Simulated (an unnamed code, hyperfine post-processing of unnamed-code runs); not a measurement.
# CsK2CoO2: paramagnetic NMR shifts, part 2 of 2

How far does Co shift the 133Cs, 39K and 17O resonances of CsK2CoO2 at 320 K?

DFT, r2SCAN, plane-wave PAW, default files, collinear spin, scalar-relativistic.

So far. Step 2 (All moments parallel): Spin density in the ab plane at fractional z = 0.000, with atoms of Cs and Co within 0.2 Å of it.

In doubt: where a d or f shell is part filled, a hybrid can land on a higher state (unnamed code), so the values of those runs are not to be relied on.

**3. Reversing single moments**

Above the ordering point the moments are not free: their couplings set the Weiss constant, which scales every shift. Reversing one ion measures these couplings, and shows at once how much of each shift that ion sends.

Input file input.yaml:

```yaml
crystal:
  lattice:
    - [10.52342056, 0.0, 0.0]
    - [0.00168278, 5.26187562, 0.0]
    - [2.62597389, 2.62980928, 4.89206391]
  atoms:
    - { symbol: Cs, position: [0.0, 0.0, 0.0] }
    - { symbol: Cs, position: [0.5, 0.0, 0.0] }
    - { symbol: Co, position: [0.25, 0.5, 0.0], spin: -1.7 }
    - { symbol: Co, position: [0.75, 0.5, 0.0], spin: 1.7 }
    - { symbol: K, position: [0.375276729, 0.2503491777, 0.4999980558] }
    - { symbol: K, position: [0.875276729, 0.2503491777, 0.4999980558] }
    - { symbol: K, position: [0.124723271, 0.7496508223, 0.5000019442] }
    - { symbol: K, position: [0.624723271, 0.7496508223, 0.5000019442] }
    - { symbol: O, position: [0.3387845702, 0.6783718571, 0.6439675019] }
    - { symbol: O, position: [0.8387845702, 0.6783718571, 0.6439675019] }
    - { symbol: O, position: [0.1612154298, 0.3216281429, 0.3560324981] }
    - { symbol: O, position: [0.6612154298, 0.3216281429, 0.3560324981] }
magnetization:
  spin_polarized: true
kpoints:
  mp_grid: { grid: [3, 5, 4] }
scf:
  lower_state_search: "off"
  occupations: { method: fermi_dirac, width: 0.02 }
hamiltonian:
  xc: r2scan
output:
  efg:
    contact_densities: true
    quadrupole_moments_barn: { Cs: -0.00343, Co: 0.42, K: 0.0603, O: -0.02558 }
  forces: false
```

Run with:

```bash
> dft run input.yaml --threads 4 --pin off --max-ram 8192MiB --backend cpu --events-out ev --progress --plain --runs-dir out
```

Log:

```text
[a pick of lines, long numbers rounded; other set-up, energy and force rows are left out]
[...]
atom   1  Cs V_zz =    -5.447422   η = 0.0115   by run symmetry: allowed   C_q = +0.4518 MHz
[...]
atom   2  Cs V_zz =    -5.447422   η = 0.0115   by run symmetry: allowed   C_q = +0.4518 MHz
[...]
atom   3  Co V_zz =    +4.795643   η = 0.0012   by run symmetry: allowed   C_q = +48.7024 MHz
[...]
atom   4  Co V_zz =    +4.795643   η = 0.0012   by run symmetry: allowed   C_q = +48.7024 MHz
[...]
atom   5  K  V_zz =    +4.152056   η = 0.0028   by run symmetry: allowed   C_q = +6.0539 MHz
[...]
atom   6  K  V_zz =    +4.152056   η = 0.0028   by run symmetry: allowed   C_q = +6.0539 MHz
[...]
atom   7  K  V_zz =    +4.152056   η = 0.0028   by run symmetry: allowed   C_q = +6.0539 MHz
[...]
atom   8  K  V_zz =    +4.152056   η = 0.0028   by run symmetry: allowed   C_q = +6.0539 MHz
[...]
atom   9  O  V_zz =    +0.545477   η = 0.0486   by run symmetry: allowed   C_q = -0.3374 MHz
[...]
atom  10  O  V_zz =    +0.545477   η = 0.0486   by run symmetry: allowed   C_q = -0.3374 MHz
[...]
atom  11  O  V_zz =    +0.545477   η = 0.0486   by run symmetry: allowed   C_q = -0.3374 MHz
[...]
atom  12  O  V_zz =    +0.545477   η = 0.0486   by run symmetry: allowed   C_q = -0.3374 MHz
[...]
```

The job ended after 63 s (4 threads of Arm Neoverse V1, shared host; peak memory 2 GiB).

The parallel state has -30083.4226 eV at zero smearing. Each flip reverses one ion with all its periodic images. It gives an energy and, by half the change of the contact field, the share of that set of ions in each shift at 320 K (ppm; atoms of one site can get unlike shares):

| atom reversed | energy (eV) | change (meV) | Cs | K | O |
| --- | --- | --- | --- | --- | --- |
| Co3 | -30083.4304 | -7.8 | -21300 | -1890 / -662 | 7.1 / 3680 |

In mean-field theory Θ = ΔE (S + 1) / (6 S k_B): Θ = -30 K. Couplings between an ion and its own images are missing, and in this cell images lie no farther than 1.2 times the shortest distance between magnetic ions, so couplings that may matter are lost and this Θ is not relied on. Θ = 0 is used for the shifts.

**4. Cost against result**

Spin transfer to the ligands hangs on how far the functional delocalises the open shell, so other levels show how much the fields depend on it.

Contact fields (T) with all moments parallel; times on 4 threads of Arm Neoverse V1, shared host. B3LYP ran on a 2×3×3 mesh, against 3×5×4 for the first row. Each level takes the cutoff that its files ask for.

| level | moment (μB) | time | Cs | K | O |
| --- | --- | --- | --- | --- | --- |
| r2SCAN | 4.00 | 2.1 min | -15.2 | -0.913 | 1.32 |
| LDA +U Co 5 eV | 4.00 | 50 s | -16.5 | -0.404 | -0.740 |
| PBEsol | 4.00 | 39 s | -17.9 | -0.506 | -0.151 |
| B3LYP (in doubt) | 4.00 | 3.2 min | -16.0 | -0.973 | 0.488 |

**5. Shifts at temperature**

The shift is δ = B · g μB (S + 1) / (3 k_B (T − Θ)) with g = 2; at 320 K and Θ = 0 K one tesla gives 2799 ppm. The anisotropy is a sum over point dipoles on the Co ions, scaled alike; on atoms bound to Co, spin in their own p shell adds an anisotropy that this leaves out.

| site | nucleus | δ_iso (ppm) | with the calculated Θ | reduced anisotropy (ppm) | asymmetry |
| --- | --- | --- | --- | --- | --- |
| Cs | 133Cs | -42700 | -39000 | -230 | 0.00 |
| K | 39K | -2560 | -2340 | 132 | 0.00 |
| O | 17O | 3690 | 3370 | 1950 | 0.00 |

The reduced anisotropy is δ_zz − δ_iso, with zz the principal value farthest from δ_iso. The Weiss constant adds its own doubt: exchange couplings from semilocal functionals can miss even their sign, and a Θ lower by 100 K would lower every shift by 24 %.

17O MAS at 4.7 T (27.1 MHz), 40 kHz, 320 K; contact and dipolar shift alone, no orbital or quadrupolar part; lines under 1.5 % of the strongest are left out. Lines of the NMR spectrum (strongest = 100):

| position (ppm) | label | intensity |
| --- | --- | --- |
| 2211.5 | O -1 | 15 |
| 3685.4 | O centre | 100 |
| 5159.3 | O +1 | 10 |
| 6633.2 | O +2 | 3.2 |

**6. Outcome**

```json
{
 "spin of Co": "1.00",
 "Weiss constant, mean field (rough, not used)": "-30 K",
 "133Cs contact shift at 320 K, Θ = 0 K": "-42700 ppm",
 "39K contact shift at 320 K, Θ = 0 K": "-2560 ppm",
 "17O contact shift at 320 K, Θ = 0 K": "3690 ppm"
}
```

What this shows: At 320 K the Co moments shift 133Cs on Cs by -42700 ppm, 39K on K by -2560 ppm and 17O on O by 3690 ppm, scaled with a pure Curie law. No measured Weiss constant is at hand, and the one from single flips is too rough to scale with, so the shifts are given for a pure Curie law; each 30 K of Θ would move them by about 9 %. The flip reverses only 2 of the 4 nearest couplings; if all are alike and farther ones are small, Θ would be near -60 K, and at 320 K every shift would be 0.84 times the value at Θ = 0. The calculated Θ of -30 K would multiply them by 0.91. Over the levels shown that keep the moment and carry no mark, the field at Cs runs from -17.9 T (PBEsol) to -15.2 T (r2SCAN); among the sites in the table it changes sign at O. On O the levels differ even in sign, so neither size nor sign of that shift is settled. 2 further runs of this session (trial settings, or flips that did not finish) are not shown. The shift of K is negative: the spin density at the nucleus is opposite to the Co moments, the mark of spin polarisation outweighing delocalisation. All this holds only well above the ordering temperature and the strongest exchange, neither of which is computed. The orbital (chemical) shift and the pseudocontact shift from g anisotropy are not included. The moment is taken as spin only; Co in this state can carry an orbital part, which raises the real effective moment. For anions bound to the magnetic ion the point-dipole anisotropy lacks the spin in their own p orbitals, and their lines are broad and relax fast. On O total and valence fields differ by over a quarter of the total (by up to 2.1 times the total); that core part hangs on the functional and on the program's treatment of the cores, and where it exceeds the total neither size nor sign of the shift is settled. The dipole sum is for a spherical crystallite; bulk susceptibility, which broadens real lines, and quadrupolar couplings are left out.

[Logs are printed without paths, hosts, clocks, repeated set-up lines and the standing remarks that a program may print on its own settings, such as how far it seeks lower states.]

[Hosts, paths, dates, database ids (printed as entryN), source tags and the programs' standing remarks are cut or masked in the printed files.]
